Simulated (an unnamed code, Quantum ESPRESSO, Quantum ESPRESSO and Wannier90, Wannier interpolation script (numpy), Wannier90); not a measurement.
# Spin Hall response of HfOs

Wanted: a Wannier model of HfOs with spin–orbit coupling and its spin Hall conductivity.

Method: PBE, plane waves, spinors with spin–orbit coupling; Wannier interpolation, in Quantum ESPRESSO and Wannier90.

## 1. The starting structure

The structure is cubic, space group Pm-3m (No. 221). The conventional cell has a = 3.239 Å, b = 3.239 Å, c = 3.239 Å, α = 90.00°, β = 90.00°, γ = 90.00°. Hf has 8 Os at 2.81 Å nearest. Os has 8 Hf at 2.81 Å nearest. Farther neighbours are not listed.

Coordinates:

```cif
data_structure
_symmetry_space_group_name_H-M 'P 1'
_symmetry_Int_Tables_number 1
_cell_length_a 3.2390
_cell_length_b 3.2390
_cell_length_c 3.2390
_cell_angle_alpha 90.000
_cell_angle_beta 90.000
_cell_angle_gamma 90.000
_cell_volume 33.98
loop_
_atom_site_label
_atom_site_type_symbol
_atom_site_fract_x
_atom_site_fract_y
_atom_site_fract_z
_atom_site_occupancy
Hf1 Hf 0.00000 0.00000 0.00000 1
Os2 Os 0.50000 0.50000 0.50000 1
```

The cell is taken from the Crystallography Open Database. 

## 2. Self-consistent run

Without spin–orbit coupling the spin Hall conductivity of a non-magnetic crystal vanishes, so the run uses two-component states. It also sets the energy scale for the windows of the Wannier step.

The input, scf.in:

```
&control
  calculation = 'scf', prefix = 'w', outdir = './tmp', pseudo_dir = './pseudo'
/
&system
  ibrav = 0, nat = 2, ntyp = 2
  ecutwfc = 63
  occupations = 'smearing', smearing = 'fd', degauss = 0.003675
  nbnd = 55
  noncolin = .true., lspinorb = .true.
/
&electrons
  conv_thr = 1e-09, mixing_beta = 0.4, mixing_mode = 'plain', electron_maxstep = 100
/
CELL_PARAMETERS angstrom
 3.23900000 0.00000000 0.00000000
 0.00000000 3.23900000 0.00000000
 0.00000000 0.00000000 3.23900000
ATOMIC_SPECIES
 Hf 1.0 Hf.upf
 Os 1.0 Os.upf
ATOMIC_POSITIONS crystal
 Hf 0.00000000 0.00000000 0.00000000
 Os 0.50000000 0.50000000 0.50000000
K_POINTS automatic
 7 7 7 0 0 0
```

The run is started by

```console
> OMP_NUM_THREADS=1 mpirun -n 2 pw.x -nk 2 -in scf.in > scf.out
```

What it wrote:

```text
[excerpt: banner, timings and solver notes left out]
Program PWSCF v.7.5 starts
     bravais-lattice index     =            0
     lattice parameter (alat)  =       6.1208  a.u.
     unit-cell volume          =     229.3134 (a.u.)^3
     number of atoms/cell      =            2
     number of atomic types    =            2
     number of electrons       =        28.00
     number of Kohn-Sham states=           55
     kinetic-energy cutoff     =      63.0000  Ry
     charge density cutoff     =     252.0000  Ry
     scf convergence threshold =      1.0E-09
     mixing beta               =       0.4000
     number of iterations used =            8  plain     mixing
     Exchange-correlation= PBE
                           (   1   4   3   4   0   0   0)
     Non magnetic calculation with spin-orbit
     celldm(1)=   6.120823  celldm(2)=   0.000000  celldm(3)=   0.000000
     celldm(4)=   0.000000  celldm(5)=   0.000000  celldm(6)=   0.000000
     crystal axes: (cart. coord. in units of alat)
               a(1) = (   1.000000   0.000000   0.000000 )
               a(2) = (   0.000000   1.000000   0.000000 )
               a(3) = (   0.000000   0.000000   1.000000 )
     reciprocal axes: (cart. coord. in units 2 pi/alat)
               b(1) = (  1.000000  0.000000  0.000000 )
               b(2) = (  0.000000  1.000000  0.000000 )
               b(3) = (  0.000000  0.000000  1.000000 )
     PseudoPot. # 1 for Hf read from file:
     ./pseudo/Hf.upf
     Pseudo is Norm-conserving + core correction, Zval = 12.0
     Generated using ONCVPSP code by D. R. Hamann
     PseudoPot. # 2 for Os read from file:
     ./pseudo/Os.upf
     Pseudo is Norm-conserving + core correction, Zval = 16.0
     Generated using ONCVPSP code by D. R. Hamann
     atomic species   valence    mass     pseudopotential
     Hf               12.00     1.00000     Hf( 1.00)
     Os               16.00     1.00000     Os( 1.00)
     48 Sym. Ops., with inversion, found
   Cartesian axes
     site n.     atom                  positions (alat units)
         1        Hf     tau(   1) = (   0.0000000   0.0000000   0.0000000  )
         2        Os     tau(   2) = (   0.5000000   0.5000000   0.5000000  )
     number of k points=    20  Fermi-Dirac smearing, width (Ry)=  0.0037
                       cart. coord. in units 2pi/alat
        k(    1) = (   0.0000000   0.0000000   0.0000000), wk =   0.0029155
        k(    2) = (   0.0000000   0.0000000   0.1428571), wk =   0.0174927
[... cut ...]
   -21.6384 -21.6384 -15.5222 -15.5222  -7.9807  -7.9807  -7.8693  -7.8693
    16.0081  16.0081  16.2772  16.2772  17.2059  17.2059  17.3793  17.3793
    17.7097  17.7097  18.6894  18.6894  21.5959  21.5959  22.1677  22.1677
    23.9202  23.9202  25.6224  25.6224  26.9693  26.9693  29.3329  29.3329
    29.6330  29.6330  31.5274  31.5274  33.5998  33.5998  34.7606  34.7606
    35.5096  35.5096  37.1964  37.1964  40.1715  40.1715  41.1243
          k = 0.2857 0.4286 0.4286 (  1925 PWs)   bands (ev):
   -65.3678 -65.3678 -41.0920 -41.0920 -33.7948 -33.7948 -21.6824 -21.6824
   -21.6475 -21.6475 -15.5436 -15.5436  -8.0206  -8.0206  -7.9129  -7.9129
    16.1525  16.1525  16.3340  16.3340  17.0621  17.0621  17.2261  17.2261
    18.7093  18.7093  19.0454  19.0454  21.4249  21.4249  21.6673  21.6673
    24.8828  24.8828  26.2085  26.2085  27.4384  27.4384  28.7795  28.7795
    29.8512  29.8512  30.3816  30.3816  33.3006  33.3006  33.8472  33.8472
    34.9623  34.9623  35.6946  35.6946  41.8023  41.8023  42.5953
          k = 0.4286 0.4286 0.4286 (  1920 PWs)   bands (ev):
   -65.3670 -65.3670 -41.0865 -41.0865 -33.7985 -33.7985 -21.6737 -21.6737
   -21.6715 -21.6715 -15.5727 -15.5727  -8.0178  -8.0178  -8.0156  -8.0156
    16.7295  16.7295  17.0475  17.0475  17.1997  17.1997  17.8923  17.8923
    18.2980  18.2980  18.5150  18.5150  21.3127  21.3127  21.4117  21.4117
    25.6311  25.6311  26.3041  26.3041  26.3252  26.3252  28.9476  28.9476
    30.7429  30.7429  31.3917  31.3917  31.6412  31.6412  33.7657  33.7657
    34.1802  34.1802  34.7481  34.7481  42.6199  42.6199  43.5350
     the Fermi energy is    20.1256 ev
!    total energy              =    -315.92142998 Ry
     estimated scf accuracy    <          1.7E-11 Ry
     smearing contrib. (-TS)   =      -0.00019518 Ry
     internal energy E=F+TS    =    -315.92123480 Ry
     The total energy is F=E-TS. E is the sum of the following terms:
     one-electron contribution =     -50.49354995 Ry
     hartree contribution      =      40.44031464 Ry
     xc contribution           =     -70.13786585 Ry
     ewald contribution        =    -235.73013364 Ry
     convergence has been achieved in   9 iterations
     XML data file, charge density, pseudopotentials, collected wavefunctions
     Called by init_run:
     Called by electrons:
     Called by c_bands:
     Called by *egterg:
     Called by h_psi:
                                        0.00s GPU  (     414 calls)
     General routines
     Parallel routines
=------------------------------------------------------------------------------=
   JOB DONE.
=------------------------------------------------------------------------------=
=------------------------------------------------------------------------------=
   JOB DONE.
=------------------------------------------------------------------------------=
```

Elapsed: 26 s, on 2 MPI ranks of Arm Neoverse V2, shared host; 51 s of CPU time.

This step gave:

```
Fermi energy : 20.13 eV
```

The run, held to time reversal, converged; its Fermi energy lies at 20.13 eV on this program's zero.

## 3. States along a path

A path that lies mostly off the mesh serves as the test of the interpolation.

The input, bands.in:

```
&control
  calculation = 'bands', prefix = 'w', outdir = './tmp', pseudo_dir = './pseudo', verbosity = 'low'
/
&system
  ibrav = 0, nat = 2, ntyp = 2
  ecutwfc = 63
  occupations = 'smearing', smearing = 'fd', degauss = 0.003675
  nbnd = 55
  noncolin = .true., lspinorb = .true.
/
&electrons
  conv_thr = 1e-09, mixing_beta = 0.4, mixing_mode = 'plain', electron_maxstep = 100, diago_full_acc = .true.
/
CELL_PARAMETERS angstrom
 3.23900000 0.00000000 0.00000000
 0.00000000 3.23900000 0.00000000
 0.00000000 0.00000000 3.23900000
ATOMIC_SPECIES
 Hf 1.0 Hf.upf
 Os 1.0 Os.upf
ATOMIC_POSITIONS crystal
 Hf 0.00000000 0.00000000 0.00000000
 Os 0.50000000 0.50000000 0.50000000
K_POINTS crystal_b
6
 0.00000000 0.00000000 0.00000000 10
 0.00000000 0.50000000 0.00000000 10
 0.50000000 0.50000000 0.00000000 10
 0.00000000 0.00000000 0.00000000 10
 0.50000000 0.50000000 0.50000000 10
 0.00000000 0.50000000 0.00000000 10
```

The run is started by

```console
> OMP_NUM_THREADS=1 mpirun -n 2 pw.x -nk 2 -in bands.in > bands.out
```

What it wrote:

```text
[excerpt: banner, timings and solver notes left out]
[banner, memory and clock lines left out]
     bravais-lattice index     =            0
     lattice parameter (alat)  =       6.1208  a.u.
     unit-cell volume          =     229.3134 (a.u.)^3
     number of atoms/cell      =            2
     number of atomic types    =            2
     number of electrons       =        28.00
     number of Kohn-Sham states=           55
     kinetic-energy cutoff     =      63.0000  Ry
     charge density cutoff     =     252.0000  Ry
     Exchange-correlation= PBE
[...]
-65.3718 -65.3718 -41.1178 -41.1178 -33.7758 -33.7758 -21.6508 -21.6508
   -21.5686 -21.5686 -15.4750 -15.4750  -7.9785  -7.9785  -7.6265  -7.6265
    15.3697  15.3697  15.9189  15.9189  16.7952  16.7952  18.3165  18.3165
    18.9043  18.9043  19.4865  19.4865  19.9066  19.9066  21.5339  21.5339
    21.6300  21.6300  22.0167  22.0167  24.5908  24.5908  26.6392  26.6392
    34.3353  34.3353  34.8100  34.8100  37.3690  37.3690  37.8338  37.8338
    38.6590  38.6590  38.8635  38.8635  40.3495  40.3495  42.0413
     XML data file, pseudopotentials, collected wavefunctions
                                        0.00s GPU  (    1000 calls)
                                        0.00s GPU  (    1000 calls)
```

The job ended after 48 s (2 MPI ranks).

## 4. States on the Wannier mesh

This interface needs every point of a uniform mesh, without symmetry, and many empty states for the outer window.

The input, nscf.in:

```
&control
  calculation = 'nscf', prefix = 'w', outdir = './tmp', pseudo_dir = './pseudo', verbosity = 'low'
/
&system
  ibrav = 0, nat = 2, ntyp = 2
  ecutwfc = 63
  occupations = 'smearing', smearing = 'fd', degauss = 0.003675
  nbnd = 90
  noncolin = .true., lspinorb = .true.
  nosym = .true., noinv = .true.
/
&electrons
  conv_thr = 1e-09, mixing_beta = 0.4, mixing_mode = 'plain', electron_maxstep = 100, diago_full_acc = .true.
/
CELL_PARAMETERS angstrom
 3.23900000 0.00000000 0.00000000
 0.00000000 3.23900000 0.00000000
 0.00000000 0.00000000 3.23900000
ATOMIC_SPECIES
 Hf 1.0 Hf.upf
 Os 1.0 Os.upf
ATOMIC_POSITIONS crystal
 Hf 0.00000000 0.00000000 0.00000000
 Os 0.50000000 0.50000000 0.50000000
K_POINTS crystal
64
 0.0000000000 0.0000000000 0.0000000000 0.01562500
 0.0000000000 0.0000000000 0.2500000000 0.01562500
 0.0000000000 0.0000000000 0.5000000000 0.01562500
 ... (the rest of the uniform mesh)
```

The run is started by

```console
> OMP_NUM_THREADS=1 mpirun -n 2 pw.x -nk 2 -in nscf.in > nscf.out
```

What it wrote:

```text
[excerpt: banner, timings and solver notes left out]
[banner, memory and clock lines left out]
     bravais-lattice index     =            0
     lattice parameter (alat)  =       6.1208  a.u.
     unit-cell volume          =     229.3134 (a.u.)^3
     number of atoms/cell      =            2
     number of atomic types    =            2
     number of electrons       =        28.00
     number of Kohn-Sham states=           90
     kinetic-energy cutoff     =      63.0000  Ry
     charge density cutoff     =     252.0000  Ry
[...]
41.0130  41.0130  46.5251  46.5251  46.7571  46.7571  46.9190  46.9190
    48.6099  48.6099  50.0889  50.0889  50.5393  50.5393  50.9921  50.9921
    53.4823  53.4823  53.5439  53.5439  57.6058  57.6058  58.5576  58.5576
    58.9204  58.9204  61.0355  61.0355  61.1675  61.1675  62.1078  62.1078
    62.5205  62.5205
     the Fermi energy is    20.9551 ev
     (compare with:    20.1256 eV, computed in scf)
     XML data file, pseudopotentials, collected wavefunctions
                                        0.00s GPU  (    1420 calls)
                                        0.00s GPU  (    1420 calls)
```

The job ended after 2.3 min (2 MPI ranks; 4.6 min of CPU time).

## 5. Overlaps, projections and spin matrices

Overlaps between neighbouring points give spreads and the position operator; the spin matrices serve the spin current.

The input, pw2wan.in:

```
&inputpp
  outdir = './tmp', prefix = 'w', seedname = 'w'
  write_mmn = .true., write_amn = .true., write_spn = .true., spn_formatted = .true.
/
```

The run is started by

```console
> OMP_NUM_THREADS=1 mpirun -n 2 pw2wannier90.x -in pw2wan.in > pw2wannier90.out
```

What it wrote:

```text
[excerpt: banner, timings and solver notes left out]
[banner, memory and clock lines left out]
     Reading nscf_save data
     ./tmp/w.save/
     IMPORTANT: XC functional enforced from input :
     Exchange-correlation= PBE
                           (   1   4   3   4   0   0   0)
     Any further DFT definition will be discarded
     Please, verify this is what you really want
     Reading collected, re-writing distributed wavefunctions
      Spin CASE ( non-collinear )
  Wannier mode is: standalone
  -----------------
  *** Reading nnkp
  -----------------
[...]
0.000000    0.000000    0.000000  1  1  1    1.000000
[... cut ...]
  *** Compute  A projections
  Number of local k points =       64
  AMN calculated
  ---------------
  *** Compute  M
  ---------------
  Number of local k points =       64
  MMN calculated
  ------------------
  *** Compute  Spin
  ------------------
  Number of local k points =       64
  SPIN calculated
  *** Orbital terms are not computed
  *** SHC terms are not computed
  ----------------
  *** Write bands
  ----------------
  *** Plot info is not printed
  *** Parity info is not printed
  ------------
  *** Stop pp
  ------------
     Internal routines:
     Internal routines:
```

Wall time 27 s (2 MPI ranks).

## 6. Wannier90

The subspace is chosen for smoothness across the zone with the frozen states kept; with no localisation steps the functions are the projections of the trial orbitals on that subspace.

The input, w.win:

```
num_wann = 36
num_bands = 74
exclude_bands = 1-16
dis_win_max = 60.93
dis_froz_max = 23.13
dis_num_iter = 40
dis_conv_tol = 1e-7
dis_mix_ratio = 0.8
num_iter = 0
conv_tol = 1e-6
conv_window = 4
num_print_cycles = 50
guiding_centres = true
spinors = true
spn_formatted = true
write_u_matrices = true
begin projections
f=0.000000,0.000000,0.000000:s;p;d
f=0.500000,0.500000,0.500000:s;p;d
end projections
begin unit_cell_cart
ang
 3.23900000 0.00000000 0.00000000
 0.00000000 3.23900000 0.00000000
 0.00000000 0.00000000 3.23900000
end unit_cell_cart
begin atoms_frac
Hf 0.00000000 0.00000000 0.00000000
Os 0.50000000 0.50000000 0.50000000
end atoms_frac
mp_grid = 4 4 4
begin kpoints
 0.0000000000 0.0000000000 0.0000000000
 0.0000000000 0.0000000000 0.2500000000
 0.0000000000 0.0000000000 0.5000000000
 ... (the rest of the uniform mesh)
end kpoints
```

The run is started by

```console
> OMP_NUM_THREADS=1 mpirun -n 2 wannier90.x w > wannier90.out
```

What it wrote:

```text
[excerpt: banners, tables of k-points and intermediate centres left out]
                                    SYSTEM
                                    ------
                              Lattice Vectors (Ang)
                    a_1     3.239000   0.000000   0.000000
                    a_2     0.000000   3.239000   0.000000
                    a_3     0.000000   0.000000   3.239000
                   Unit Cell Volume:      33.98074  (Ang^3)
                        Reciprocal-Space Vectors (Ang^-1)
                    b_1     1.939853   0.000000   0.000000
                    b_2     0.000000   1.939853   0.000000
                    b_3     0.000000   0.000000   1.939853
 *----------------------------------------------------------------------------*
 |   Site       Fractional Coordinate          Cartesian Coordinate (Ang)     |
 +----------------------------------------------------------------------------+
 | hf   1   0.00000   0.00000   0.00000   |    0.00000   0.00000   0.00000    |
 | os   1   0.50000   0.50000   0.50000   |    1.61950   1.61950   1.61950    |
 *----------------------------------------------------------------------------*
                                ------------
                                K-POINT GRID
[... cut ...]
  WF centre and spread   18  (  0.000000,  0.000000,  0.000000 )     1.09796728
  WF centre and spread   19  (  1.619500,  1.619500,  1.619500 )     1.94655322
  WF centre and spread   20  (  1.619500,  1.619500,  1.619500 )     1.94655322
  WF centre and spread   21  (  1.619500,  1.619500,  1.619500 )     2.03726290
  WF centre and spread   22  (  1.619500,  1.619500,  1.619500 )     2.03726290
  WF centre and spread   23  (  1.619500,  1.619500,  1.619500 )     2.03726694
  WF centre and spread   24  (  1.619500,  1.619500,  1.619500 )     2.03726694
  WF centre and spread   25  (  1.619500,  1.619500,  1.619500 )     2.03726694
  WF centre and spread   26  (  1.619500,  1.619500,  1.619500 )     2.03726694
  WF centre and spread   27  (  1.619500,  1.619500,  1.619500 )     1.00841698
  WF centre and spread   28  (  1.619500,  1.619500,  1.619500 )     1.00841698
  WF centre and spread   29  (  1.619500,  1.619500,  1.619500 )     0.94391805
  WF centre and spread   30  (  1.619500,  1.619500,  1.619500 )     0.94391805
  WF centre and spread   31  (  1.619500,  1.619500,  1.619500 )     0.94391805
  WF centre and spread   32  (  1.619500,  1.619500,  1.619500 )     0.94391804
  WF centre and spread   33  (  1.619500,  1.619500,  1.619500 )     1.00841769
  WF centre and spread   34  (  1.619500,  1.619500,  1.619500 )     1.00841769
  WF centre and spread   35  (  1.619500,  1.619500,  1.619500 )     0.94391877
  WF centre and spread   36  (  1.619500,  1.619500,  1.619500 )     0.94391877
  Sum of centres and spreads ( 29.151000, 29.151000, 29.151000 )    56.88462080
         Spreads (Ang^2)       Omega I      =    33.505170259
        ================       Omega D      =     0.001359278
                               Omega OD     =    23.378091262
    Final Spread (Ang^2)       Omega Total  =    56.884620800
 Writing checkpoint file w.chk... done
 *---------------------------------------------------------------------------*
 |                               PLOTTING                                    |
 *---------------------------------------------------------------------------*
 *===========================================================================*
 *===========================================================================*
 All done: wannier90 exiting
```

Hardware: 2 MPI ranks.

Wannier90's subspace iteration was stopped at its cap, which is common practice; the check of the interpolation is the first test of the model.

Numbers from this step:

```yaml
gauge_invariant_spread: 33.51 Å²
diagonal_spread: 0.001359 Å²
off_diagonal_spread: 23.38 Å²
total_spread: 56.88 Å²
```

(Continued in part 2 of 2.)

[Logs and program files are shortened in this print: banners, set-up blocks, solver, clock and traceback lines can be left out without a mark of their own.]

[Logs are printed without paths, hosts, clocks, repeated set-up lines and the standing remarks that a program may print on its own settings, such as how far it seeks lower states.]

[Hosts, paths, dates, database ids (printed as entryN), source tags and the programs' standing remarks are cut or masked in the printed files.]

[Where a cell is said to come from a database of computed structures, the database is the Materials Project.]

[Lattice constants of own cells that a recipe calls measured were typed without a cited source.]
